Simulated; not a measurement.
**LaAg (Pm-3m): Grüneisen parameters**

Wanted: mode Grüneisen parameters of LaAg (Pm-3m).

Main program and level: unnamed code; DFT PBEsol, scalar-relativistic, plane waves, PAW; PAW set soft_1.

This is a report of a sequence of runs, with most program output left out.

### 1. Set-up

It takes space group Pm-3m (No. 221, cubic). The conventional cell has a = 3.753 Å, b = 3.753 Å, c = 3.753 Å, α = 90.00°, β = 90.00°, γ = 90.00°. La has 8 Ag at 3.25 Å nearest. Nearest to Ag lie 8 La at 3.25 Å. Farther neighbours are not listed.

### 2. The dispersion

The cell comes from relaxations at this level that are not shown. Stability and thermal properties need the whole zone. Linear response on a 4×4×4 q mesh gives force constants as far as a supercell of that size would.

Input file input.yaml:

```yaml
crystal:
  lattice:
    - [3.7526062995, 0.0, 0.0]
    - [0.0, 3.7526062995, 0.0]
    - [0.0, 0.0, 3.7526062995]
  atoms:
    - { symbol: La, position: [0.5, 0.5, 0.5] }
    - { symbol: Ag, position: [0.0, 0.0, 0.0] }
kpoints:
  mp_grid: { grid: [12, 12, 12] }
hamiltonian:
  xc: pbesol
  pseudopotentials: { kind: paw, paw: { folder: soft_1 }, xc_functional: pbe }
scf:
  occupations: { method: methfessel_paxton, width: 0.2 }
output:
  eigenvalues: true
phonons:
  method: dfpt
  qmesh: [4, 4, 4]
  temperatures: { t_max: 1000, t_step: 50 }
  qpath:
    path:
      - [[0.0, 0.0, 0.0], [0.0, 0.5, 0.0], [0.5, 0.5, 0.0], [0.0, 0.0, 0.0], [0.5, 0.5, 0.5], [0.0, 0.5, 0.0]]
      - [[0.5, 0.5, 0.5], [0.5, 0.5, 0.0]]
    npoints: 10
```

Run with:

```bash
dft run input.yaml --threads 4 --pin off --max-ram 10240MiB --backend cpu --events-out ev --progress --plain --runs-dir out
```

Elapsed: 7.4 min, on 4 threads of Arm Neoverse V2, shared host; peak memory 3.2 GiB.

Numbers from this step:

```
volume per atom                                         : 26.42 Å³
gap on the k-mesh                                       : 0 eV
sum-rule residual before enforcement                    : 2.26e-5 eV/Å²
lowest frequency on the path                            : -23.22 cm⁻¹
point group                                             : m-3m
highest frequency on the path or at a solved wavevector : 107.1 cm⁻¹
highest optical mode at the zone centre (no LO-TO term) : 103.7 cm⁻¹
lowest optical zone-centre mode                         : 103.7 cm⁻¹
lowest mode on the q mesh (acoustic modes at Γ apart)   : -23.22 cm⁻¹
```

Frequencies (cm⁻¹) solved at each irreducible wavevector; negative means imaginary. Frequencies by wavevector, by row:

```
q in reciprocal lattice units  star  mode 1  mode 2  mode 3  mode 4  mode 5  mode 6
                        0 0 0     1       0       0       0   103.7   103.7   103.7
                     0 0 0.25     6    36.1    36.1    60.3    96.9    96.9    97.5
                     0 0 -0.5     3    64.7    64.7    70.8    79.5    79.5    99.5
                  0 0.25 0.25    12    26.5    45.3    72.5    86.6    89.1   103.2
                  0 0.25 -0.5    12    23.8    47.5    57.4    77.4    95.4   106.2
                  0 -0.5 -0.5     3   -23.2   -23.2    53.4    75.3   107.1   107.1
               0.25 0.25 0.25     8    43.4    43.4    55.7    91.9    94.8    94.8
               0.25 0.25 -0.5    12    29.7    46.5    68.8    74.3    91.3   102.1
               0.25 -0.5 -0.5     6    34.6    34.6    64.3      72   101.2   101.2
               -0.5 -0.5 -0.5     1    64.8    64.8    64.8    95.7    95.7    95.7
```

Symmetry leaves 10 wavevectors to solve. The lowest mode among them, the acoustic zeros apart, lies at q = (0, -0.5, -0.5) and is imaginary, 23.2i cm⁻¹, so the energy falls along it.

### 3. Relaxing at another volume, volume ratio 0.97

The volume is scaled by 0.97 and held; symmetry leaves nothing to relax, so this is a single point. The modes can then be followed against volume.

input.yaml, the sections that differ from step 2:

```yaml
crystal:
  lattice:
    - [3.7146985936, 0.0, 0.0]
    - [0.0, 3.7146985936, 0.0]
    - [0.0, 0.0, 3.7146985936]
  atoms:
    - { symbol: La, position: [0.5, 0.5, 0.5] }
    - { symbol: Ag, position: [0.0, 0.0, 0.0] }
output:
  forces: true
  stress: true
  eigenvalues: true
  write_density: true
  write_potential: true
  elf: true
  volumetric_format: npy
# kpoints, hamiltonian, scf: as in step 2
# phonons: removed
```

Run time: 2.4 s. Hardware: 4 threads; peak memory 0.41 GiB.

Numbers from this step:

```
pressure        : 1.908 GPa
volume per atom : 25.63 Å³
```

Electrostatic potential energy in the ac plane at fractional y = 0.000, with atoms of Ag within 0.2 Å of it. With pseudopotentials it is smooth inside the atoms' cores, unlike the true potential.

Ten even steps from '_' (-15 eV) to '@' (17 eV), each cell a mean:
```
==::__::##@@@@@@@@@@**..__::
______==%%@@@@@@@@@@##--____
__..==##%%@@@@@@@@@@%%**--..
****%%%%@@@@@@@@@@@@@@%%##**
@@@@@@@@@@@@@@@@@@@@@@@@@@@@
@@@@@@@@@@@@%%%%%%@@@@@@@@@@
@@@@@@@@@@%%%%%%%%@@@@@@@@@@
@@@@@@@@@@@@%%%%%%@@@@@@@@@@
@@@@@@@@@@@@@@%%@@@@@@@@@@@@
####%%@@@@@@@@@@@@@@@@%%%%##
::--++%%@@@@@@@@@@@@%%##==::
____..++%%@@@@@@@@@@%%==____
--..__--##@@@@@@@@@@**..__::
##--__::##@@@@@@@@@@**____==
```
Columns run along a (3.7 Å; values clipped at the 3rd and 97th percentile), rows up along c (3.7 Å). Atoms in or near the plane, at fractional coordinates: Ag at (0.00, 0.00).

Valence density in the ac plane at fractional y = 0.000, with atoms of Ag within 0.2 Å of it. It is the smooth field of the valence electrons, not physical close to the nuclei.

Ten steps, logarithmic in the rise over the least value, from '_' (0 e/Å³) to '@' (22 e/Å³), each cell a mean:
```
@@%%##==::________..::++##@@
%%##++--..__________..==**##
++++--::..__________..::==++
::::....______________....::
....______________________..
____________________________
____________________________
____________________________
____________________________
::::..________________....::
====::..____________..::--==
##**++::..__________..--++##
@@%%**==::________..::++##%%
@@@@##==::________..::++%%@@
```
Columns run along a (3.7 Å), rows up along c (3.7 Å). Atoms in or near the plane, at fractional coordinates: Ag at (0.00, 0.00).

ELF in the ac plane at fractional y = 0.000, with atoms of Ag within 0.2 Å of it. It is the smooth field of the valence electrons, not physical close to the nuclei.

Ten even steps from '0' (0.05) to '9' (0.84), each cell a mean:
```
87532233322457
65432233322345
44322332322234
22222221222222
22232110122222
33322100012333
33321000001233
33321000012333
22232100112322
22222211222222
33222322232233
55422233322345
86532233322457
98532233322468
```
Columns run along a (3.7 Å), rows up along c (3.7 Å). Atoms in or near the plane, at fractional coordinates: Ag at (0.00, 0.00).

### 4. Phonons at the other volume, volume ratio 0.97

The phonons are repeated at this volume on the same k and q meshes.

input.yaml, the sections that differ from step 3:

```yaml
output:
  eigenvalues: true
phonons:
  method: dfpt
  qmesh: [4, 4, 4]
  temperatures: { t_max: 1000, t_step: 50 }
  qpath:
    path:
      - [[0.0, 0.0, 0.0], [0.0, 0.5, 0.0], [0.5, 0.5, 0.0], [0.0, 0.0, 0.0], [0.5, 0.5, 0.5], [0.0, 0.5, 0.0]]
      - [[0.5, 0.5, 0.5], [0.5, 0.5, 0.0]]
    npoints: 10
# crystal, kpoints, hamiltonian, scf: as in step 3
```

Run time: 7.4 min. Hardware: 4 threads; peak memory 3.1 GiB; 29 min of CPU time.

Numbers from this step:

* sum-rule residual before enforcement: 2.90e-5 eV/Å²
* lowest frequency on the path: -30.49 cm⁻¹
* highest frequency on the path or at a solved wavevector: 115.3 cm⁻¹
* highest optical mode at the zone centre (no LO-TO term): 111.0 cm⁻¹
* lowest optical zone-centre mode: 111.0 cm⁻¹
* lowest mode on the q mesh (acoustic modes at Γ apart): -30.49 cm⁻¹

Frequencies (cm⁻¹) solved at each irreducible wavevector; negative means imaginary. Frequencies by wavevector, by row:

```
q in reciprocal lattice units  star  mode 1  mode 2  mode 3  mode 4  mode 5  mode 6
                        0 0 0     1       0       0       0     111     111     111
                     0 0 0.25     6    37.8    37.8      63   103.5   103.5   103.7
                     0 0 -0.5     3      68      68    75.8    84.6    84.6   102.3
                  0 0.25 0.25    12      23    48.1    75.9    91.3    95.2     111
                  0 0.25 -0.5    12    18.8    46.6    61.7    82.7   102.6   113.1
                  0 -0.5 -0.5     3   -30.5   -30.5    58.2    80.9   115.3   115.3
               0.25 0.25 0.25     8    43.5    43.5    57.3    98.4   101.6   101.6
               0.25 0.25 -0.5    12    28.5      45    70.9    79.6    98.6   108.7
               0.25 -0.5 -0.5     6      33      33    67.3    77.7   107.5   107.5
               -0.5 -0.5 -0.5     1    70.4    70.4    70.4      97      97      97
```

The highest optical mode at the zone centre (no LO-TO term) is 111.0 cm⁻¹, +7.3 cm⁻¹ against the base run.

### 5. Relaxing at another volume, volume ratio 1.03

The volume is scaled by 1.03 and held; symmetry leaves nothing to relax, so this is a single point. The modes can then be followed against volume.

input.yaml, the sections that differ from step 4:

```yaml
crystal:
  lattice:
    - [3.7897632338, 0.0, 0.0]
    - [0.0, 3.7897632338, 0.0]
    - [0.0, 0.0, 3.7897632338]
  atoms:
    - { symbol: La, position: [0.5, 0.5, 0.5] }
    - { symbol: Ag, position: [0.0, 0.0, 0.0] }
output:
  forces: true
  stress: true
  eigenvalues: true
  write_density: true
  write_potential: true
  elf: true
  volumetric_format: npy
# kpoints, hamiltonian, scf: as in step 4
# phonons: removed
```

Elapsed: 2.9 s, on 4 threads; peak memory 0.43 GiB; 11 s of CPU time.

This step gave:

- pressure: -1.645 GPa
- volume per atom: 27.21 Å³

The run ends at a pressure of -1.64 GPa.

### 6. Phonons at the other volume, volume ratio 1.03

input.yaml, the sections that differ from step 5:

```yaml
output:
  eigenvalues: true
phonons:
  method: dfpt
  qmesh: [4, 4, 4]
  temperatures: { t_max: 1000, t_step: 50 }
  qpath:
    path:
      - [[0.0, 0.0, 0.0], [0.0, 0.5, 0.0], [0.5, 0.5, 0.0], [0.0, 0.0, 0.0], [0.5, 0.5, 0.5], [0.0, 0.5, 0.0]]
      - [[0.5, 0.5, 0.5], [0.5, 0.5, 0.0]]
    npoints: 10
# crystal, kpoints, hamiltonian, scf: as in step 5
```

It took 7.6 min on 4 threads; peak memory 3.3 GiB.

This step gave:

| Quantity | Value |
| --- | --- |
| sum-rule residual before enforcement | 2.36e-5 eV/Å² |
| lowest frequency on the path | -15.29 cm⁻¹ |
| highest frequency on the path or at a solved wavevector | 99.8 cm⁻¹ |
| highest optical mode at the zone centre (no LO-TO term) | 96.71 cm⁻¹ |
| lowest optical zone-centre mode | 96.71 cm⁻¹ |
| lowest mode on the q mesh (acoustic modes at Γ apart) | -15.29 cm⁻¹ |

The highest optical mode at the zone centre (no LO-TO term) is 96.7 cm⁻¹, -7.0 cm⁻¹ against the base run.

### 7. Grüneisen parameters

The Grüneisen parameter of a mode is minus the logarithmic change of its frequency with volume, −d ln ω / d ln V; weighted by heat capacity it gives the expansion.

This step gave:

* bulk modulus: 59.2 GPa

The phonon branches at the labelled points (cm⁻¹):

```
    point  branch 1  branch 2  branch 3  branch 4  branch 5  branch 6
        Γ         0         0         0       104       104       104
  halfway        36        36        60        97        97        98
        X        65        65        71        80        80       100
  halfway        24        48        57        77        95       106
        M       -23       -23        53        75       107       107
  halfway        26        45        73        87        89       103
        Γ         0         0         0       104       104       104
  halfway        43        43        56        92        95        95
        R        65        65        65        96        96        96
  halfway        30        46        69        74        91       102
        X        65        65        71        80        80       100
jump to R        65        65        65        96        96        96
  halfway        35        35        64        72       101       101
        M       -23       -23        53        75       107       107
```

The same for volume x 0.97:

```
point  branch 1  branch 2  branch 3  branch 4  branch 5  branch 6
    Γ         0         0         0       111       111       111
    X        68        68        76        85        85       102
    M       -30       -30        58        81       115       115
    Γ         0         0         0       111       111       111
    R        70        70        70        97        97        97
    X        68        68        76        85        85       102
    R        70        70        70        97        97        97
    M       -30       -30        58        81       115       115
```

The same for volume x 1.03:

```
point  branch 1  branch 2  branch 3  branch 4  branch 5  branch 6
    Γ         0         0         0        97        97        97
    X        62        62        66        75        75        96
    M       -15       -15        49        70        99        99
    Γ         0         0         0        97        97        97
    R        59        59        59        94        94        94
    X        62        62        66        75        75        96
    R        59        59        59        94        94        94
    M       -15       -15        49        70        99        99
```

### 8. What came out

```yaml
bulk_modulus: 59.2 GPa
```

**Reading.** No expansion is given, because modes are imaginary at one volume or more. The highest optical mode at Γ goes from 111 to 97 cm⁻¹ as the cell grows, a Grüneisen parameter of 2.29. Branches are matched by rank, so values near crossings are rough. With no gap, or one that is small against the smearing, the frequencies hang on the k mesh and the smearing, most of all near Kohn anomalies. Spin-orbit coupling is left out, which can matter for the heavy elements here. The PAW files were made for PBE and serve the other functionals too. A phonon run warned that its eigensolver left some bands unconverged in a pass.

[Logs are printed without paths, hosts, clocks, repeated set-up lines and the standing remarks that a program may print on its own settings, such as how far it seeks lower states.]

[Hosts, paths, dates, database ids (printed as entryN), source tags and the programs' standing remarks are cut or masked in the printed files.]
